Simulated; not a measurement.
# CeO2 (Fm-3m): G0W0 against the exchange fraction of its start

Wanted: the sensitivity of G0W0 for CeO2 (Fm-3m) to the exact-exchange fraction.

Method: G0W0 on a series of starts, plane waves, PAW.

**The experiments to reproduce.**

- Gap 3.05 ± 0.22 eV: indirect optical gap from Tauc plot; spectroscopic ellipsometry; film (polycrystalline ALD film, about 24 nm, on TiN, about 18% Ce3+) on TiN (“Structural, Chemical and Optical Properties of Cerium Dioxide Film Prepared by Atomic Layer Deposition on TiN and Si Substrates”, 2017, arxiv:1705.04071).

- Gap 3.54 ± 0.63 eV: direct optical gap from Tauc plot; spectroscopic ellipsometry; film (polycrystalline ALD film, about 24 nm, on Si, about 22% Ce3+) on Si (“Structural, Chemical and Optical Properties of Cerium Dioxide Film Prepared by Atomic Layer Deposition on TiN and Si Substrates”, 2017, arxiv:1705.04071).

- Gap 3.25 ± 0.05 eV: O 2p to Ce 4f charge-transfer optical gap from Tauc plot; diffuse reflectance, Tauc plot; powder (“Strengths of covalent bonds in LnO2 determined from O K-edge XANES spectra using a Hubbard model”, 2023, pmc:10646950).

- Gap 3.63 ± 0.18 eV: direct optical gap from Tauc plot; spectroscopic ellipsometry; film (polycrystalline ALD film, about 24 nm, on TiN, about 18% Ce3+) on TiN (“Structural, Chemical and Optical Properties of Cerium Dioxide Film Prepared by Atomic Layer Deposition on TiN and Si Substrates”, 2017, arxiv:1705.04071).

- Gap 3.27 eV: optical gap from UV-vis absorption, direct-gap analysis; UV-vis absorption; powder (synthesised powder, particles about 50-200 nm) (“Observation of Fast Low‐Temperature Oxygen Ion Conduction in CeO2/β"‐Al2O3 Heterostructure”, 2024, pmc:11425223).

In doubt: the elements are of a kind flagged for part-filled d or f shells, though by formal charges that shell is empty here, so the flag may not apply.

**1. The starting structure**

The structure is cubic, space group Fm-3m (No. 225). Conventional cell: a = 5.407 Å, b = 5.407 Å, c = 5.407 Å, α = 90.00°, β = 90.00°, γ = 90.00°. Nearest to Ce lie 8 O at 2.34 Å. O has 4 Ce at 2.34 Å nearest. Farther neighbours and most contacts between anions are not listed.

As a file:

```cif
data_structure
_symmetry_space_group_name_H-M 'P 1'
_symmetry_Int_Tables_number 1
_cell_length_a 3.8235
_cell_length_b 3.8235
_cell_length_c 3.8235
_cell_angle_alpha 60.000
_cell_angle_beta 60.000
_cell_angle_gamma 60.000
_cell_volume 39.53
loop_
_atom_site_label
_atom_site_type_symbol
_atom_site_fract_x
_atom_site_fract_y
_atom_site_fract_z
_atom_site_occupancy
Ce1 Ce 0.00000 0.00000 0.00000 1
O2 O 0.25000 0.25000 0.25000 1
O3 O 0.75000 0.75000 0.75000 1
```

The cell and positions come from the Crystallography Open Database and are kept as given unless a step says otherwise. Spin-orbit coupling is left out unless a step names it.

**2. Start PBE**

G0W0 replaces the xc potential by the self-energy, built once from these orbitals. Only a window of levels is corrected, while the sums run over the empty bands that the input names. This step takes PAW set soft_1 files.

This step: G0W0 on PBE, plane waves, PAW; PAW set soft_1.

The input, input.yaml:

```yaml
crystal:
  lattice:
    - [0.0, 2.70365, 2.70365]
    - [2.70365, 0.0, 2.70365]
    - [2.70365, 2.70365, 0.0]
  atoms:
    - { symbol: Ce, position: [0.0, 0.0, 0.0] }
    - { symbol: O, position: [0.25, 0.25, 0.25] }
    - { symbol: O, position: [0.75, 0.75, 0.75] }
kpoints:
  mp_grid: { grid: [6, 6, 6] }
hamiltonian:
  xc: pbe
  pseudopotentials: { kind: paw, paw: { folder: soft_1 } }
scf:
  occupations: { method: fixed }
gw:
  n_empty_bands: 164
  ecut_chi: 150.0
  qp_bands: [v2, c2]
  qp_kpoints: band_edges
  screening: { model: contour_deformation }
```

The run is started by

```console
dft run input.yaml --threads 3 --pin off --max-ram 92160MiB --backend cuda --events-out ev --progress --plain --runs-dir out --devices 1 --max-vram 13GiB
```

Numbers of over 12 decimals in the logs are rounded to 6 here.

The log of the run:

```text
GPUs: using 1 of 1 available (devices: 1).
Engine: dft, x86_64-unknown-linux-gnu
Pseudopotentials: kind: paw
Pseudopotential: Ce, paw, valence charge 12, recommended cutoff 420 eV (normal), soft_1/Ce.paw
Pseudopotential: O, paw, valence charge 6, recommended cutoff 420 eV (normal), soft_1/O.paw
Functional definition: PBE
  parameter kappa = 0.804
  parameter beta = 0.066725
  exchange = pbe_x(kappa = kappa, mu = beta*pi^2/3)
  correlation = pbe_c(beta = beta)
device memory: the entry about to start is reckoned to put 0.5 GiB on a device that reports 34.4 GiB free (of which the cap on the GPU budget leaves the run 13.0 GiB)
GPU FFT provider: cuFFT
GPU libraries: cuBLAS 13.8.2, cuFFT 12.4.0, cuSOLVER 12.3.4
Crystal: 3 atoms, lattice volume = 39.526 Å³
Basis set: ecut = 420 eV, 749 PW (Γ)
Bands: 16, of which v1, the nominal top of the filled ones, is band 12 counted from 1 (11 counted from 0)
Symmetry: 48 space group operations
Space group: Fm-3m (ITA 225), of the structure as read, at distance tolerance 3.4e-5 Å
k-points: 16 of 216
Non-local potential: Ce, projectors of the file, l = 0: 3, l = 1: 2, l = 2: 2, l = 3: 3
Non-local potential: O, projectors of the file, l = 0: 2, l = 1: 2, l = 2: 1
PAW form: soft (Blöchl's): semilocal exchange-correlation on the pseudo side does not see the compensation charge
PAW one-centre angular grid: Ce, 590 points (default); XC on 64 Gauss nodes
PAW one-centre angular grid: O, 110 points (default); XC on 64 Gauss nodes
Initial density: superposition of atomic densities (chi_scale 0.1, normalization cell, long waves kept (reshape's long-wave potential 0.00 eV rms))
Initial wavefunctions: pseudopotential atomic-orbital guess
GPU buffer pool allocated for 19683 grid points (all kernels)
GPU transforms: local potential and band sums: pruned to the plane-wave sphere, on 25×25×25
Functional: x = pbe(κ = 0.804, μ = 0.219515), c = pbe(β = 0.066725)
SCF iter   1: F=—  HF=-7716.061747 eV  |F-HF|=—  |Δ(HF+E_count)|=         —  Δρ=4.82e-2  dr2=6.40e-1  ethr=3.10e-3  ⟨swp⟩=4.0  Hψ=1022  notcnv=0  defer=17
preconditioner: auto → none  [insulator: Δε(μ)=2.178 eV  Ē_g=10.308 eV  n_scr=14 (ndim 8)  ℏωp=27.7 eV  f_vac=0.000  ε∞_Penn≈8.2]
SCF iter   2: F=—  HF=-7715.994605 eV  |F-HF|=—  |Δ(HF+E_count)|=   6.71e-2  Δρ=2.18e-2  dr2=1.40e-1  ethr=2.67e-3  ⟨swp⟩=2.8  Hψ=480  notcnv=0  defer=9
SCF iter   3: F=—  HF=-7716.029597 eV  |F-HF|=—  |Δ(HF+E_count)|=   3.50e-2  Δρ=1.48e-2  dr2=1.07e-1  ethr=5.82e-4  ⟨swp⟩=2.9  Hψ=450  notcnv=0  defer=8
SCF iter   4: F=—  HF=-7716.016413 eV  |F-HF|=—  |Δ(HF+E_count)|=   1.32e-2  Δρ=4.37e-3  dr2=6.33e-3  ethr=4.44e-4  ⟨swp⟩=2.6  Hψ=404  notcnv=0  defer=11
SCF iter   5: F=—  HF=-7716.016399 eV  |F-HF|=—  |Δ(HF+E_count)|=   1.42e-5  Δρ=7.95e-4  dr2=9.74e-5  ethr=2.64e-5  ⟨swp⟩=2.5  Hψ=371  notcnv=0  defer=26
SCF iter   6: F=—  HF=-7716.016493 eV  |F-HF|=—  |Δ(HF+E_count)|=   9.42e-5  Δρ=2.08e-4  dr2=1.55e-5  ethr=4.06e-7  ⟨swp⟩=2.0  Hψ=416  notcnv=0  defer=27
SCF iter   7: F=—  HF=-7716.016495 eV  |F-HF|=—  |Δ(HF+E_count)|=   1.99e-6  Δρ=3.05e-5  dr2=3.41e-7  ethr=6.44e-8  ⟨swp⟩=2.0  Hψ=328  notcnv=0  defer=27
SCF iter   8: F=-7716.016495 eV  HF=-7716.016495 eV  |F-HF|=2.28e-8  |Δ(HF+E_count)|=   1.15e-7  Δρ=7.72e-6  dr2=3.03e-8  ethr=4.17e-10  ⟨swp⟩=5.8  Hψ=998  notcnv=0
SCF 1 converged in 8 iterations: F = -7716.016495 eV  dr2 = 3.03e-8
[...]
device memory: the entry about to start is reckoned to put 0.5 GiB on a device that reports 32.4 GiB free (of which the cap on the GPU budget leaves the run 13.0 GiB)
NSCF: frozen V_eff on 16 k-points, pencils in batches of 32, up to order 64
[...]
device memory: the entry about to start is reckoned to put 2.3 GiB on a device that reports 32.5 GiB free (of which the cap on the GPU budget leaves the run 13.0 GiB)
NSCF: frozen V_eff on 16 k-points
G₀W₀ screening: q 1/16
[... further progress lines ...]
[...]
--- Band table (eV; the first three rows and the last of 16) ---
  k-point 0: bands = [... 8 lower, 6.9568, 10.2227, 10.2227, 10.2227, 13.1432, 13.1432, 13.1432, 13.3961]
  k-point 1: bands = [... 8 lower, 7.6312, 9.9982, 10.1314, 10.1314, 13.1149, 13.1149, 13.1456, 13.4282]
  k-point 2: bands = [... 8 lower, 8.9174, 9.7371, 10.0317, 10.0317, 13.0370, 13.0370, 13.0886, 13.1504]
  k-point 15: bands = [... 8 lower, 9.7130, 9.8897, 10.0783, 10.1820, 12.9046, 12.9851, 12.9950, 13.1496]
--- G₀W₀: contour deformation, 7 samples at zero and on the imaginary axis and 1 off it, 216 q-points, 164 empty bands' worth ---
  eigenvalues of the whole cell's RPA ε∞ on this k-mesh (on a slab, of 1 + 4πα/V) = 7.6052, 7.6052, 7.6052; static W/v taken at q = 0 is 0.131489
  gw.qp_kpoints: band_edges: 16 of 16 stored k-points solved, in 1 pass; an edge of the gap read off the rows below is read off those points alone
  `?` marks the rows in doubt; gw_qp.tsv's column doubts and the gw_qp event give each row's grounds
    ik  band        ε_KS         Σx   Σc(E_QP)       V_xc       Z   E_QP_lin       E_QP  E_QP is
     0    11     10.2227   -25.9571     3.2644   -22.8741  0.6739    10.4032    10.4041  root
     0    12     10.2227   -25.9571     3.2644   -22.8741  0.6739    10.4032    10.4041  root
     0    13     13.1432   -23.6621   -13.1501   -38.5726  0.5466    15.2468    14.9035  root ?
     0    14     13.1432   -23.6621   -13.1501   -38.5726  0.5466    15.2468    14.9035  root ?
     1    11     10.1314   -25.6074     3.4945   -22.2117  0.6756    10.2299    10.2301  root
     1    12     10.1314   -25.6074     3.4945   -22.2117  0.6756    10.2299    10.2301  root
     1    13     13.1149   -23.5377   -12.9668   -38.2693  0.5502    15.2135    14.8797  root ?
     1    14     13.1149   -23.5377   -12.9668   -38.2693  0.5502    15.2135    14.8797  root ?
     2    11     10.0317   -25.5288     3.6689   -21.9068  0.6767    10.0785    10.0786  root
     2    12     10.0317   -25.5288     3.6689   -21.9068  0.6767    10.0785    10.0786  root
     2    13     13.0370   -23.5552   -12.6628   -38.0059  0.5564    15.1474    14.8249  root ?
     2    14     13.0370   -23.5552   -12.6628   -38.0059  0.5564    15.1474    14.8249  root ?
     3    11     10.0479   -25.9106     3.5909   -22.4116  0.6764    10.1395    10.1397  root
     3    12     10.0479   -25.9106     3.5909   -22.4116  0.6764    10.1395    10.1397  root
     3    13     12.8147   -23.1984   -11.6161   -36.6457  0.5784    14.9246    14.6458  root ?
     3    14     13.0016   -23.6853   -12.5971   -38.0850  0.5578    15.1266    14.8042  root ?
     4    11     10.4210   -26.1407     3.2459   -23.0754  0.6780    10.6009    10.6017  root
     4    12     10.4210   -26.1407     3.2459   -23.0754  0.6780    10.6009    10.6017  root
     4    13     13.0563   -23.3855   -12.8685   -38.0395  0.5543    15.1690    14.8418  root ?
     4    14     13.1588   -23.6386   -13.0700   -38.4581  0.5468    15.2483    14.9083  root ?
     5    11     10.4179   -26.0729     3.4291   -22.7677  0.6810    10.5414    10.5418  root
     5    12     10.4535   -25.9414     3.6807   -22.3126  0.6833    10.5053    10.5054  root
     5    13     12.9849   -23.3491   -12.6096   -37.7639  0.5599    15.1073    14.7901  root ?
     5    14     13.0900   -23.6254   -12.5575   -37.9421  0.5551    15.1697    14.8493  root ?
     6    11     10.1013   -25.8608     3.6804   -22.2400  0.6786    10.1608    10.1610  root
     6    12     10.4960   -25.8666     4.0958   -21.7102  0.6879    10.4353    10.4354  root
     6    13     12.8741   -23.2485   -11.7270   -36.7837  0.5742    14.9648    14.6823  root ?
     6    14     12.9809   -23.6276   -12.5358   -37.9711  0.5595    15.1078    14.7886  root ?
[...]
13    12     10.7325   -26.2843     3.7530   -22.5699  0.6889    10.7710    10.7711  root
[...]
13    14     13.0494   -23.6253   -12.5650   -37.9680  0.5565    15.1471    14.8271  root ?
    14    11      9.9870   -26.2997     3.7934   -22.6067  0.6748    10.0871    10.0874  root
    14    12     10.5871   -25.8841     4.2384   -21.5474  0.6906    10.4886    10.4888  root
    14    13     12.8772   -23.2100   -11.8116   -36.8264  0.5727    14.9662    14.6819  root ?
    14    14     13.0002   -23.7346   -12.4909   -38.0245  0.5588    15.1185    14.7992  root ?
    15    11     10.0783   -26.0712     4.0769   -22.0263  0.6745    10.1103    10.1104  root
    15    12     10.1820   -26.0898     4.0708   -22.0479  0.6763    10.2108    10.2108  root
    15    13     12.9046   -23.3733   -11.9466   -37.1234  0.5694    15.0001    14.7080  root ?
    15    14     12.9851   -23.8133   -12.4033   -38.0180  0.5598    15.1041    14.7865  root ?
[key lines of the parts left out:]
SCF converged after 8 iterations
Free energy (F): -7716.016495 eV
Fermi energy:    10.732522 eV
```

It took 16 s on 1 × NVIDIA H100 80GB HBM3 (shared by 6 runs) with 3 threads of AMD EPYC 7R13 (Zen 3), shared host; peak memory 1.1 GiB.

This step gave:

- bands summed: 176
- RPA ε∞ on this mesh (eigenvalues): 7.605, 7.605, 7.605
- plane waves in the screening matrix: 169
- q-points in the mesh: 216
- G0W0 gap on the mesh: 3.858 eV
- k of the valence top: 0, 0.1667, -0.1667
- k of the conduction bottom: 0, 0, -0.5
- starting gap on the mesh: 2.082 eV
- Z at the valence top: 0.6819
- Z at the conduction bottom: 0.5784
- least direct G0W0 gap on the computed points: 3.948 eV

The gap on the mesh goes from 2.08 eV to 3.86 eV, a correction of +1.78 eV, though a band edge has moved to another state. The program marks an edge row as in doubt.

**3. Start PBE with 15 % exact exchange**

The share of exact exchange in the start is moved, to follow start and result together. These starts are built on PBE, whatever the semilocal base run was.

This step: G0W0 on PBE with a share 0.15 of exact exchange, plane waves, PAW; PAW set soft_1.

Edit input.yaml of step 2 so:

```diff
@@ -12,3 +12,3 @@
 hamiltonian:
-  xc: pbe
+  xc: { exchange: pbe, correlation: pbe, exx: { coeff: 0.15 } }
   pseudopotentials: { kind: paw, paw: { folder: soft_1 } }
```

The log of the run:

```text
GPUs: using 1 of 1 available (devices: 1).
[...]
davidson cushion auto → on  (no smearing: the cushion is to keep the highest requested band from converging to the state above it; pin scf.eigensolver.cushion to override)
[...]
GPU FFT provider: cuFFT
GPU libraries: cuBLAS 13.8.2, cuFFT 12.4.0, cuSOLVER 12.3.4
Crystal: 3 atoms, lattice volume = 39.526 Å³
Basis set: ecut = 420 eV, 749 PW (Γ)
Bands: 16, of which v1, the nominal top of the filled ones, is band 12 counted from 1 (11 counted from 0)
Symmetry: 48 space group operations
[...]
k-points: 16 of 216
[...]
GPU buffer pool allocated for 19683 grid points (all kernels)
[...]
SCF iter   1: F=—  HF=-7715.814549 eV  |F-HF|=—  |Δ(HF+E_count)|=         —  Δρ=4.67e-2  dr2=6.25e-1  ethr=1.00e-1  ⟨swp⟩=3.0  Hψ=759  notcnv=0
[...]
3    14     13.7473   -23.3331   -11.0970   -35.9689  0.6245    15.3911    15.2861  root ?
[...]
4    13     13.8321   -23.0412   -11.2770   -35.8385  0.6220    15.4574    15.3524  root ?
     4    14     13.9467   -23.3552   -11.4533   -36.3149  0.6152    15.5607    15.4531  root ?
[...]
12    14     13.6744   -23.3823   -10.8789   -35.8035  0.6282    15.3194    15.2167  root ?
[...]
13    14     13.7972   -23.2780   -11.0618   -35.8593  0.6238    15.4199    15.3167  root ?
[...]
14    13     13.5636   -22.6364   -10.3819   -34.5279  0.6399    15.1646    15.0733  root
    14    14     13.7349   -23.3787   -11.0054   -35.9204  0.6256    15.3752    15.2713  root ?
    15    11      9.3231   -25.8155     3.9774   -22.1912  0.7336     9.6742     9.6762  root
    15    12      9.4364   -26.2441     3.7116   -22.9869  0.7325     9.8876     9.8908  root
    15    13     13.5983   -22.8303   -10.5068   -34.8534  0.6367    15.2088    15.1146  root
    15    14     13.7093   -23.4330   -10.9416   -35.9130  0.6265    15.3512    15.2477  root ?
[key lines of the parts left out:]
Free energy (F): -7717.062604 eV
Fermi energy:    10.015876 eV
```

Wall time 34 s (1 × NVIDIA H100 80GB HBM3 (shared by 6 runs) with 3 threads); peak memory 1.4 GiB; 44 s of CPU time.

This step gave:

```
bands summed                                 : 176
RPA ε∞ on this mesh (eigenvalues)            : 5.399, 5.399, 5.399
plane waves in the screening matrix          : 169
q-points in the mesh                         : 216
G0W0 gap on the mesh                         : 4.614 eV
k of the valence top                         : 0.1667, 0.3333, -0.5
k of the conduction bottom                   : 0, 0, -0.5
starting gap on the mesh                     : 3.465 eV
Z at the valence top                         : 0.7428
Z at the conduction bottom                   : 0.6449
least direct G0W0 gap on the computed points : 4.736 eV
```

Against the run with 6×6×6 mesh, 164 empty bands, screening to 150 eV, PAW set soft_1 files on PBE, the gap moves by +0.76 eV, while the start moved by +1.38 eV.

**4. Start PBE with 20 % exact exchange**

This step: G0W0 on PBE with a share 0.2 of exact exchange, plane waves, PAW; PAW set soft_1.

Edit input.yaml of step 3 so:

```diff
@@ -12,3 +12,3 @@
 hamiltonian:
-  xc: { exchange: pbe, correlation: pbe, exx: { coeff: 0.15 } }
+  xc: { exchange: pbe, correlation: pbe, exx: { coeff: 0.2 } }
   pseudopotentials: { kind: paw, paw: { folder: soft_1 } }
```

The log of the run:

```text
GPUs: using 1 of 1 available (devices: 1).
[...]
GPU FFT provider: cuFFT
GPU libraries: cuBLAS 13.8.2, cuFFT 12.4.0, cuSOLVER 12.3.4
Crystal: 3 atoms, lattice volume = 39.526 Å³
Basis set: ecut = 420 eV, 749 PW (Γ)
Bands: 16, of which v1, the nominal top of the filled ones, is band 12 counted from 1 (11 counted from 0)
Symmetry: 48 space group operations
[...]
k-points: 16 of 216
[...]
1    13     14.1851   -23.1129   -10.8788   -35.3453  0.6389    15.6091    15.5387  root
     1    14     14.1851   -23.1129   -10.8788   -35.3453  0.6389    15.6091    15.5387  root
[...]
15    11      9.0627   -25.7151     3.9550   -22.2437  0.7495     9.5430     9.5463  root
    15    12      9.1852   -26.3083     3.5998   -23.3260  0.7475     9.7979     9.8027  root
    15    13     13.8631   -22.6334   -10.0718   -34.0601  0.6569    15.2804    15.2181  root
    15    14     13.9852   -23.3020   -10.5059   -35.1887  0.6464    15.4353    15.3660  root
[key lines of the parts left out:]
Free energy (F): -7717.474273 eV
Fermi energy:    9.767604 eV
```

Elapsed: 49 s, on 1 × NVIDIA H100 80GB HBM3 (shared by 6 runs) with 3 threads; peak memory 1.4 GiB.

Numbers from this step:

* bands summed: 176
* RPA ε∞ on this mesh (eigenvalues): 4.948, 4.948, 4.948
* plane waves in the screening matrix: 169
* G0W0 gap on the mesh: 4.813 eV
* k of the valence top: 0.1667, 0.3333, -0.5
* k of the conduction bottom: 0, 0, -0.5
* starting gap on the mesh: 3.969 eV
* least direct G0W0 gap on the computed points: 4.946 eV

Against the run with 6×6×6 mesh, 164 empty bands, screening to 150 eV, PAW set soft_1 files on PBE with 15 % exact exchange, the gap moves by +0.20 eV, while the start moved by +0.50 eV.

**5. Start PBE with 35 % exact exchange**

This step: G0W0 on PBE with a share 0.35 of exact exchange, plane waves, PAW; PAW set soft_1.

Edit input.yaml of step 4 so:

```diff
@@ -12,3 +12,3 @@
 hamiltonian:
-  xc: { exchange: pbe, correlation: pbe, exx: { coeff: 0.2 } }
+  xc: { exchange: pbe, correlation: pbe, exx: { coeff: 0.35 } }
   pseudopotentials: { kind: paw, paw: { folder: soft_1 } }
```

The log of the run:

```text
GPUs: using 1 of 1 available (devices: 1).
[...]
GPU FFT provider: cuFFT
GPU libraries: cuBLAS 13.8.2, cuFFT 12.4.0, cuSOLVER 12.3.4
Crystal: 3 atoms, lattice volume = 39.526 Å³
Basis set: ecut = 420 eV, 749 PW (Γ)
Bands: 16, of which v1, the nominal top of the filled ones, is band 12 counted from 1 (11 counted from 0)
Symmetry: 48 space group operations
[...]
k-points: 16 of 216
[...]
2    13     14.9144   -22.6682    -8.7386   -32.1686  0.7111    15.6883    15.6762  root
     2    14     15.0208   -22.7363    -9.3834   -32.8830  0.7008    15.7972    15.7840  root
[...]
15    11      8.2488   -25.5523     3.8002   -22.7417  0.7876     9.2297     9.2384  root
    15    12      8.4310   -26.3700     3.3824   -24.1145  0.7856     9.5478     9.5579  root
    15    13     14.7586   -21.9654    -8.8257   -31.5396  0.7141    15.5186    15.5071  root
    15    14     14.9204   -22.8989    -9.2776   -32.9559  0.7027    15.7133    15.6998  root
[key lines of the parts left out:]
Free energy (F): -7718.883499 eV
Fermi energy:    8.995298 eV
```

Elapsed: 63 s, on 1 × NVIDIA H100 80GB HBM3 (shared by 6 runs) with 3 threads; peak memory 1.4 GiB.

Numbers from this step:

```yaml
bands_summed: 176
rpa_eps_infinity_on_this_mesh_eigenvalues: 4.011, 4.011, 4.011
plane_waves_in_the_screening_matrix: 169
g0w0_gap_on_the_mesh: 5.348 eV
k_of_the_valence_top: 0.1667, 0.3333, -0.5
k_of_the_conduction_bottom: 0, 0, -0.5
starting_gap_on_the_mesh: 5.612 eV
least_direct_g0w0_gap_on_the_computed_points: 5.499 eV
```

Against the run with 6×6×6 mesh, 164 empty bands, screening to 150 eV, PAW set soft_1 files on PBE with 20 % exact exchange, the gap moves by +0.54 eV, while the start moved by +1.64 eV.

(Continued in part 2 of 2.)

[Paths, hosts, dates, memory and timing lines, banners, echoed tables and standing remarks are left out of the program output.]

[Logs are printed without paths, hosts, clocks, repeated set-up lines and the standing remarks that a program may print on its own settings, such as how far it seeks lower states.]

[Runs of the session that timed out or met a known fault of the program may be left out.]

[Cells called generated may have been cut or substituted from an entry of the Crystallography Open Database or the Materials Project.]

[Hosts, paths, dates, database ids (printed as entryN), source tags and the programs' standing remarks are cut or masked in the printed files.]
